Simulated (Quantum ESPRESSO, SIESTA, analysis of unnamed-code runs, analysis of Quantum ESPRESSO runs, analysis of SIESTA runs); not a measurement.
# V_F in MgF2 (P4_2/mnm): how far do the levels depend on the basis, the mesh and the program? (SIESTA and Quantum ESPRESSO), part 2 of 2

Question: at which Fermi levels does V_F in MgF2 (P4_2/mnm) change its charge, and how much of the answer depends on the basis, the mesh and the program? The model is a cell of 72 host atoms with 1 F taken out.

SIESTA and Quantum ESPRESSO ; SIESTA numerical-orbital DFT, PBEsol, DZP basis, PseudoDojo 0.4.1 potentials converted to PSML; charged supercells in a uniform background, point-charge correction with alignment at far sites.

So far. Step 5 (SIESTA, PBEsol, DZP, mesh 300 Ry, energy shift 0.02 Ry …): Against the first level the gap goes from 6.66 to 6.50 eV, and the level that moves most, (0/−1), from 6.08 to 5.84 eV; counted from the conduction bottom it moves by 0.09 eV, so it follows the conduction band more closely, by this count alone (no common zero is set between the two levels of method).

### 6. SIESTA, PBEsol, DZP, mesh 300 Ry, energy shift 0.01 Ry, with orbitals at the vacancy, k = ¼

The orbitals' energy shift goes from 0.005 to 0.01 Ry on the same structures. A larger shift confines the orbitals more: the run is cheaper, and the tails that carry anions and vacancy electrons are cut.

defect.fdf

```
SystemName                      Mg24F47
SystemLabel                     defect
NumberOfSpecies                 3
NumberOfAtoms                   72
%block ChemicalSpeciesLabel
  1   12 Mg
  2    9 F
  3   -9 F_ghost
%endblock ChemicalSpeciesLabel
LatticeConstant                 1.0 Ang
%block LatticeVectors
     9.236844000     0.000000000     0.000000000
     0.000000000     9.236844000     0.000000000
     0.000000000     0.000000000     9.294456000
%endblock LatticeVectors
AtomicCoordinatesFormat         Fractional
%block AtomicCoordinatesAndAtomicSpecies
     0.250094513     0.249066348     0.166417593  1
    -0.001278142     0.001173020    -0.000143311  1
     0.347847490     0.346126556    -0.000123730  2
[... 6 atom lines left out ...]
     0.403413763     0.098843393     0.499997525  2
[... 5 atom lines left out ...]
     0.403101536     0.097934533     0.835647186  2
[... 9 atom lines left out ...]
    -0.000041789     0.500465094     0.332943316  1
[... 21 atom lines left out ...]
     0.748757801     0.251111202     0.831817914  1
[... 13 atom lines left out ...]
     0.847603684     0.848892977     0.333220793  2
[... 5 atom lines left out ...]
     0.847508305     0.848888322     0.666710564  2
[... 3 atom lines left out ...]
     0.402068390     0.597931610     0.500000000  3
%endblock AtomicCoordinatesAndAtomicSpecies
%block kgrid.MonkhorstPack
    1   0   0  0.25
    0   1   0  0.25
    0   0   1  0.25
%endblock kgrid.MonkhorstPack
XC.Functional                   GGA
XC.Authors                      PBEsol
PAO.BasisSize                   DZP
PAO.EnergyShift                 0.01 Ry
Mesh.Cutoff                     300 Ry
NetCharge                       -1.0
OccupationFunction              FD
ElectronicTemperature           0.01 eV
MaxSCFIterations                150
SCF.MustConverge                true
SCF.Mixer.Method                Pulay
SCF.Mixer.Weight                0.2
SCF.Mixer.History               10
SCF.DM.Tolerance                1.0e-4
SCF.H.Tolerance                 1.0e-3 eV
WriteForces                     true
Charge.Mulliken                 end
SaveRho                         true
SaveElectrostaticPotential      true
Charge.Hirshfeld                end
Charge.Voronoi                  end
```

Started as:

```
$ OMP_NUM_THREADS=1 siesta defect.fdf > defect.out
```

On the kept structures the largest force at this level is 0.12 eV/Å, so they are close to rest here too.

The kept cell is not at rest at this level: the host stands at -4 GPa, against 0.0 GPa at the first level, which bears on gap and formation energies.

By state, in eV; the first energy still holds the atoms taken out or put in:

| charge | moment (μB) | energy over the host, electrons at the valence top | point-charge term | potential shift at far sites | its spread | correction |
| --- | --- | --- | --- | --- | --- | --- |
| −1 | 0 | 677.940 | 0.410 | 0.066 | 0.066 | 0.344 |
| 0 | 1 | 672.258 | 0.000 | - | - | 0.000 |
| +1 | 0 | 666.691 | 0.410 | -0.022 | 0.090 | 0.387 |

Against the first level the gap goes from 6.66 to 6.62 eV, and the level that moves most, (0/−1), from 6.08 to 6.03 eV.

### 7. SIESTA, PBEsol, DZP, mesh 300 Ry, energy shift 0.002 Ry, with orbitals at the vacancy, k = ¼

The orbitals' energy shift goes from 0.005 to 0.002 Ry on the same structures. A smaller shift lets the orbitals reach further, at a higher cost; if the levels stay, the first range was enough.

Edit defect.fdf of step 6 so:

```diff
@@ -43,3 +43,3 @@
 PAO.BasisSize                   DZP
-PAO.EnergyShift                 0.01 Ry
+PAO.EnergyShift                 0.002 Ry
 Mesh.Cutoff                     300 Ry
```

On the kept structures the largest force at this level is 0.10 eV/Å, so they are close to rest here too.

By state, in eV; the first energy still holds the atoms taken out or put in:

| charge | moment (μB) | energy over the host, electrons at the valence top | point-charge term | potential shift at far sites | its spread | correction |
| --- | --- | --- | --- | --- | --- | --- |
| −1 | 0 | 678.287 | 0.410 | 0.075 | 0.066 | 0.335 |
| 0 | 1 | 672.554 | 0.000 | - | - | 0.000 |
| +1 | 0 | 666.989 | 0.410 | -0.014 | 0.090 | 0.395 |

Against the first level the gap goes from 6.66 to 6.66 eV, and the level that moves most, (0/−1), from 6.08 to 6.07 eV.

### 8. SIESTA, PBEsol, SZP, mesh 300 Ry, energy shift 0.005 Ry, with orbitals at the vacancy, k = ¼

The basis is cut down to SZP on the same structures. It is cheaper, and shows which numbers a minimal description loses first.

Edit defect.fdf of step 7 so:

```diff
@@ -42,4 +42,4 @@
 XC.Authors                      PBEsol
-PAO.BasisSize                   DZP
-PAO.EnergyShift                 0.002 Ry
+PAO.BasisSize                   SZP
+PAO.EnergyShift                 0.005 Ry
 Mesh.Cutoff                     300 Ry
```

On the kept structures the largest force at this level is 0.19 eV/Å, so they are not at rest here, and a relaxation would lower the states by unlike amounts.

By state, in eV; the first energy still holds the atoms taken out or put in:

| charge | moment (μB) | energy over the host, electrons at the valence top | point-charge term | potential shift at far sites | its spread | correction |
| --- | --- | --- | --- | --- | --- | --- |
| −1 | 0 | 677.143 | 0.410 | 0.073 | 0.065 | 0.336 |
| 0 | 1 | 672.172 | 0.000 | - | - | 0.000 |
| +1 | 0 | 667.202 | 0.410 | -0.027 | 0.090 | 0.383 |

Against the first level the gap goes from 6.66 to 5.95 eV, and the level that moves most, (0/−1), from 6.08 to 5.31 eV; counted from the conduction bottom it moves by 0.06 eV, so it follows the conduction band more closely, by this count alone (no common zero is set between the two levels of method).

### 9. SIESTA, PBEsol, TZP, mesh 300 Ry, energy shift 0.005 Ry, with orbitals at the vacancy, k = ¼

The basis is enlarged to TZP on the same structures. If the levels stay put, the first basis was large enough for them.

Edit defect.fdf of step 8 so:

```diff
@@ -42,3 +42,3 @@
 XC.Authors                      PBEsol
-PAO.BasisSize                   SZP
+PAO.BasisSize                   TZP
 PAO.EnergyShift                 0.005 Ry
```

On the kept structures the largest force at this level is 0.07 eV/Å, so they are close to rest here too.

By state, in eV; the first energy still holds the atoms taken out or put in:

| charge | moment (μB) | energy over the host, electrons at the valence top | point-charge term | potential shift at far sites | its spread | correction |
| --- | --- | --- | --- | --- | --- | --- |
| −1 | 0 | 678.203 | 0.410 | 0.071 | 0.065 | 0.339 |
| 0 | 1 | 672.469 | 0.000 | - | - | 0.000 |
| +1 | 0 | 666.935 | 0.410 | -0.019 | 0.089 | 0.390 |

Against the first level the gap goes from 6.66 to 6.67 eV, and the level that moves most, (+1/0), from 5.17 to 5.14 eV.

### 10. SIESTA, PBEsol, DZP, mesh 300 Ry, energy shift 0.005 Ry, without orbitals at the vacancy, k = ¼

Basis functions at the vacant site are taken away. Electrons trapped in a vacancy have no atom to sit on, so a basis that only follows atoms may describe them poorly.

defect.fdf

```
SystemName                      Mg24F47
SystemLabel                     defect
NumberOfSpecies                 2
NumberOfAtoms                   71
%block ChemicalSpeciesLabel
  1   12 Mg
  2    9 F
%endblock ChemicalSpeciesLabel
LatticeConstant                 1.0 Ang
%block LatticeVectors
     9.236844000     0.000000000     0.000000000
     0.000000000     9.236844000     0.000000000
     0.000000000     0.000000000     9.294456000
%endblock LatticeVectors
AtomicCoordinatesFormat         Fractional
%block AtomicCoordinatesAndAtomicSpecies
     0.250094513     0.249066348     0.166417593  1
    -0.001278142     0.001173020    -0.000143311  1
[... 6 atom lines left out ...]
     0.349414908     0.342246767     0.329515466  2
[... 5 atom lines left out ...]
     0.350272885     0.341304887     0.669927320  2
[... 9 atom lines left out ...]
     0.270347210     0.729671736     0.500142881  1
[... 21 atom lines left out ...]
     0.599535296     0.399680021     0.499612672  2
[... 13 atom lines left out ...]
     0.489333911     0.510863667     0.342187321  1
[... 5 atom lines left out ...]
     0.489266897     0.510773160     0.657107958  1
[... 3 atom lines left out ...]
     0.598837330     0.902253302     0.834060864  2
%endblock AtomicCoordinatesAndAtomicSpecies
%block kgrid.MonkhorstPack
    1   0   0  0.25
    0   1   0  0.25
    0   0   1  0.25
%endblock kgrid.MonkhorstPack
XC.Functional                   GGA
XC.Authors                      PBEsol
PAO.BasisSize                   DZP
PAO.EnergyShift                 0.005 Ry
Mesh.Cutoff                     300 Ry
NetCharge                       -1.0
OccupationFunction              FD
ElectronicTemperature           0.01 eV
MaxSCFIterations                150
SCF.MustConverge                true
SCF.Mixer.Method                Pulay
SCF.Mixer.Weight                0.2
SCF.Mixer.History               10
SCF.DM.Tolerance                1.0e-4
SCF.H.Tolerance                 1.0e-3 eV
WriteForces                     true
Charge.Mulliken                 end
SaveRho                         true
SaveElectrostaticPotential      true
Charge.Hirshfeld                end
Charge.Voronoi                  end
```

On the kept structures the largest force at this level is 0.20 eV/Å, so they are not at rest here, and a relaxation would lower the states by unlike amounts.

By state, in eV; the first energy still holds the atoms taken out or put in:

| charge | moment (μB) | energy over the host, electrons at the valence top | point-charge term | potential shift at far sites | its spread | correction |
| --- | --- | --- | --- | --- | --- | --- |
| −1 | 0 | 678.359 | 0.410 | 0.074 | 0.066 | 0.335 |
| 0 | 1 | 672.609 | 0.000 | - | - | 0.000 |
| +1 | 0 | 667.001 | 0.410 | -0.016 | 0.090 | 0.393 |

Against the first level the gap goes from 6.66 to 6.66 eV, and the level that moves most, (+1/0), from 5.17 to 5.21 eV.

### 11. SIESTA, PBEsol, DZP, mesh 180 Ry, energy shift 0.005 Ry, with orbitals at the vacancy, k = ¼

The real-space mesh goes from 300 to 180 Ry on the same structures. Too coarse a mesh makes energies depend on where atoms sit against the grid.

defect.fdf

```
SystemName                      Mg24F47
SystemLabel                     defect
NumberOfSpecies                 3
NumberOfAtoms                   72
%block ChemicalSpeciesLabel
  1   12 Mg
  2    9 F
  3   -9 F_ghost
%endblock ChemicalSpeciesLabel
LatticeConstant                 1.0 Ang
%block LatticeVectors
     9.236844000     0.000000000     0.000000000
     0.000000000     9.236844000     0.000000000
     0.000000000     0.000000000     9.294456000
%endblock LatticeVectors
AtomicCoordinatesFormat         Fractional
%block AtomicCoordinatesAndAtomicSpecies
     0.250094513     0.249066348     0.166417593  1
    -0.001278142     0.001173020    -0.000143311  1
     0.347847490     0.346126556    -0.000123730  2
[... 6 atom lines left out ...]
     0.403413763     0.098843393     0.499997525  2
[... 5 atom lines left out ...]
     0.403101536     0.097934533     0.835647186  2
[... 9 atom lines left out ...]
    -0.000041789     0.500465094     0.332943316  1
[... 21 atom lines left out ...]
     0.748757801     0.251111202     0.831817914  1
[... 13 atom lines left out ...]
     0.847603684     0.848892977     0.333220793  2
[... 5 atom lines left out ...]
     0.847508305     0.848888322     0.666710564  2
[... 3 atom lines left out ...]
     0.402068390     0.597931610     0.500000000  3
%endblock AtomicCoordinatesAndAtomicSpecies
%block kgrid.MonkhorstPack
    1   0   0  0.25
    0   1   0  0.25
    0   0   1  0.25
%endblock kgrid.MonkhorstPack
XC.Functional                   GGA
XC.Authors                      PBEsol
PAO.BasisSize                   DZP
PAO.EnergyShift                 0.005 Ry
Mesh.Cutoff                     180 Ry
NetCharge                       -1.0
OccupationFunction              FD
ElectronicTemperature           0.01 eV
MaxSCFIterations                150
SCF.MustConverge                true
SCF.Mixer.Method                Pulay
SCF.Mixer.Weight                0.2
SCF.Mixer.History               10
SCF.DM.Tolerance                1.0e-4
SCF.H.Tolerance                 1.0e-3 eV
WriteForces                     true
Charge.Mulliken                 end
SaveRho                         true
SaveElectrostaticPotential      true
Charge.Hirshfeld                end
Charge.Voronoi                  end
```

On the kept structures the largest force at this level is 0.13 eV/Å, so they are close to rest here too.

By state, in eV; the first energy still holds the atoms taken out or put in:

| charge | moment (μB) | energy over the host, electrons at the valence top | point-charge term | potential shift at far sites | its spread | correction |
| --- | --- | --- | --- | --- | --- | --- |
| −1 | 0 | 678.215 | 0.410 | 0.072 | 0.066 | 0.338 |
| 0 | 1 | 672.463 | 0.000 | - | - | 0.000 |
| +1 | 0 | 666.913 | 0.410 | -0.018 | 0.090 | 0.391 |

Against the first level the gap goes from 6.66 to 6.66 eV, and the level that moves most, (0/−1), from 6.08 to 6.09 eV.

### 12. Quantum ESPRESSO, plane waves, PBEsol, k = ¼

The same functional and the same PseudoDojo potentials in plane waves, on the same structures: what changes is the basis alone.

pw.in

```
&CONTROL
  calculation = 'scf'
  prefix = 'pwscf'
  outdir = './tmp'
  pseudo_dir = './pseudo'
  tprnfor = .true.
  disk_io = 'low'
/
&SYSTEM
  ibrav = 0
  nat = 71
  ntyp = 2
  ecutwfc = 84
  nbnd = 289
  occupations = 'smearing'
  smearing = 'fd'
  degauss = 0.00073499
  tot_charge = -1
  nosym = .true.
/
&ELECTRONS
  conv_thr = 7d-08
  electron_maxstep = 100
  mixing_beta = 0.5
/
ATOMIC_SPECIES
Mg    24.3050 Mg.upf
F     18.9984 F.upf
CELL_PARAMETERS angstrom
   9.2368440000    0.0000000000    0.0000000000
   0.0000000000    9.2368440000    0.0000000000
   0.0000000000    0.0000000000    9.2944560000
ATOMIC_POSITIONS crystal
Mg     0.2500945128    0.2490663478    0.1664175935
Mg    -0.0012781422    0.0011730197   -0.0001433112
[... 6 atom lines left out ...]
F      0.3494149084    0.3422467674    0.3295154660
[... 5 atom lines left out ...]
F      0.3502728854    0.3413048873    0.6699273201
[... 9 atom lines left out ...]
Mg     0.2703472095    0.7296717364    0.5001428809
[... 21 atom lines left out ...]
F      0.5995352958    0.3996800206    0.4996126723
[... 13 atom lines left out ...]
Mg     0.4893339110    0.5108636673    0.3421873211
[... 5 atom lines left out ...]
Mg     0.4892668968    0.5107731602    0.6571079577
[... 3 atom lines left out ...]
F      0.5988373302    0.9022533021    0.8340608638
K_POINTS crystal
1
0.25 0.25 0.25 1.0
```

pp_potential.in

```
&INPUTPP
  prefix = 'pwscf'
  outdir = './tmp'
  filplot = 'potential.dat'
  plot_num = 11
/
&PLOT
  nfile = 1
  filepp(1) = 'potential.dat'
  iflag = 3
  output_format = 6
  fileout = 'potential.cube'
/
```

Started as:

```
$ OMP_NUM_THREADS=1 pw.x -in pw.in > pw.out
$ OMP_NUM_THREADS=1 pp.x -in pp_potential.in > pp_potential.out
```

On the kept structures the largest force at this level is 0.13 eV/Å, so they are close to rest here too.

By state, in eV; the first energy still holds the atoms taken out or put in:

| charge | moment (μB) | energy over the host, electrons at the valence top | point-charge term | potential shift at far sites | its spread | correction |
| --- | --- | --- | --- | --- | --- | --- |
| −1 | 0 | 678.617 | 0.410 | -0.032 | 0.063 | 0.441 |
| 0 | 1 | 672.747 | 0.000 | - | - | 0.000 |
| +1 | 0 | 667.136 | 0.410 | -0.135 | 0.086 | 0.275 |

Against the first level the gap goes from 6.66 to 6.87 eV, and the level that moves most, (0/−1), from 6.08 to 6.31 eV; counted from the conduction bottom it moves by 0.02 eV, so it follows the conduction band more closely, by this count alone (no common zero is set between the two levels of method).

### 13. Side by side

Gap and levels in eV, each above its own valence top; later rows of the first program name only what differs from the first row:

| level of method | gap | (+1/0) | (0/−1) | runs |
| --- | --- | --- | --- | --- |
| SIESTA, PBEsol, DZP, mesh 300 Ry, energy shift 0.005 Ry, with orbitals at the vacancy, k = ¼ | 6.66 | 5.17 | 6.08 | relaxations |
| SIESTA, energy shift 0.02 Ry | 6.50 | 5.21 | 5.84 | single points |
| SIESTA, energy shift 0.01 Ry | 6.62 | 5.18 | 6.03 | single points |
| SIESTA, energy shift 0.002 Ry | 6.66 | 5.17 | 6.07 | single points |
| SIESTA, SZP | 5.95 | 4.59 | 5.31 | single points |
| SIESTA, TZP | 6.67 | 5.14 | 6.07 | single points |
| SIESTA, without orbitals at the vacancy | 6.66 | 5.21 | 6.09 | single points |
| SIESTA, mesh 180 Ry | 6.66 | 5.16 | 6.09 | single points |
| Quantum ESPRESSO, plane waves, PBEsol, k = ¼ | 6.87 | 5.34 | 6.31 | single points |

Formation energies in eV with the Fermi level at the valence top and the elements as references, each run at its own level:

| level of method | +1 | 0 | −1 |
| --- | --- | --- | --- |
| SIESTA, PBEsol, DZP, mesh 300 Ry, energy shift 0.005 Ry, with orbitals at the vacancy, k = ¼ | 1.92 | 7.09 | 13.17 |
| SIESTA, energy shift 0.02 Ry | 2.53 | 7.74 | 13.58 |
| SIESTA, energy shift 0.01 Ry | 2.14 | 7.32 | 13.35 |
| SIESTA, energy shift 0.002 Ry | 1.77 | 6.94 | 13.00 |
| SIESTA, SZP | 2.39 | 6.97 | 12.28 |
| SIESTA, TZP | 1.94 | 7.08 | 13.16 |
| SIESTA, without orbitals at the vacancy | 2.03 | 7.24 | 13.33 |
| SIESTA, mesh 180 Ry | 1.94 | 7.10 | 13.18 |

### 14. Outcome

```yaml
gap_of_the_host_siesta_pbesol: 6.66 eV
largest_difference_in_a_level_orbitals_against_plane_waves: 0.23 eV
difference_in_the_gap_orbitals_less_plane_waves: -0.21 eV
largest_shift_of_a_level_that_keeps_clear_of_the_band_edges_siesta_energy_shift_0p02_ry: 0.24 eV
largest_shift_of_a_level_that_keeps_clear_of_the_band_edges_siesta_energy_shift_0p01_ry: 0.05 eV
largest_shift_of_a_level_that_keeps_clear_of_the_band_edges_siesta_energy_shift_0p002_ry: 0.01 eV
largest_shift_of_a_level_that_keeps_clear_of_the_band_edges_siesta_szp: 0.77 eV
largest_shift_of_a_level_that_keeps_clear_of_the_band_edges_siesta_tzp: 0.02 eV
largest_shift_of_a_level_that_keeps_clear_of_the_band_edges_siesta_without_orbitals_at_the_vacancy: 0.05 eV
largest_shift_of_a_level_that_keeps_clear_of_the_band_edges_siesta_mesh_180_ry: 0.01 eV
level_plus_1_over_0_siesta_pbesol_dzp_mesh_300_ry_energy_shift_0p005_ry_with_orbitals_at_the_vacancy_k: 5.17 eV above the valence top
level_0_minus_1_siesta_pbesol_dzp_mesh_300_ry_energy_shift_0p005_ry_with_orbitals_at_the_vacancy_k: 6.08 eV above the valence top
```

In words: At the level trusted most (SIESTA, PBEsol, DZP, mesh 300 Ry, energy shift 0.005 Ry, with orbitals at the vacancy, k = ¼) the charge changes at 5.17 eV (+1/0) and 6.08 eV (0/−1) above the valence top, in a gap of 6.66 eV. Orbitals and plane waves agree on the levels within 0.23 eV ((0/−1) differs most) and on the gap within 0.21 eV, the error of the basis that matters where a level is near an edge. As the energy shift falls from 0.02 to 0.002 Ry, the formation energy at charge +1 goes 2.53, 2.14, 1.92, 1.77 eV; the last step changes it by 0.15 eV. The levels that keep clear of the band edges move by at most 0.24 eV (energy shift 0.02 Ry), 0.05 eV (energy shift 0.01 Ry), 0.01 eV (energy shift 0.002 Ry), 0.77 eV (SZP), 0.02 eV (TZP), 0.05 eV (without orbitals at the vacancy) and 0.01 eV (mesh 180 Ry). Of the charges placed (−1, 0 and +1), the lowest changes at 5.17 eV (+1/0) and 6.08 eV (0/−1) above the valence top, in a gap of 6.66 eV. No levels were formed for SIESTA numerical-orbital DFT, PBEsol, TZDP basis, PseudoDojo 0.4.1 potentials converted to PSML (a run was refused). The formation energy turns negative for some Fermi levels (Mg-rich), which would push the Fermi level away from there. Only the charges −1, 0 and +1 were placed; others may be stable too. What this leaves open: one k-point off the zone centre stands for the whole zone; PBEsol makes the gap too small and tends to spread out bound carriers; where a gas molecule sets a chemical potential or the host's formation energy, its binding is uncorrected.

[Logs are printed without paths, hosts, clocks, repeated set-up lines and the standing remarks that a program may print on its own settings, such as how far it seeks lower states.]

[Hosts, paths, dates, database ids (printed as entryN), source tags and the programs' standing remarks are cut or masked in the printed files.]

[For some hosts the program warned that the k-mesh of the response run may be too coarse for force constants and the static dielectric constant; such warnings are not shown here.]

[Charge tables in the logs are Mulliken or Hirshfeld populations, whose sizes and signs can differ; where basis functions stand at a vacancy, SIESTA counts their charge against the missing atom's valence.]

[In relaxation paths of CP2K, step 0 can be the structure after the first move, since the trajectory file begins there, and the last row can be the final structure solved once more.]

[This study's Quantum ESPRESSO runs used version 7.5.]
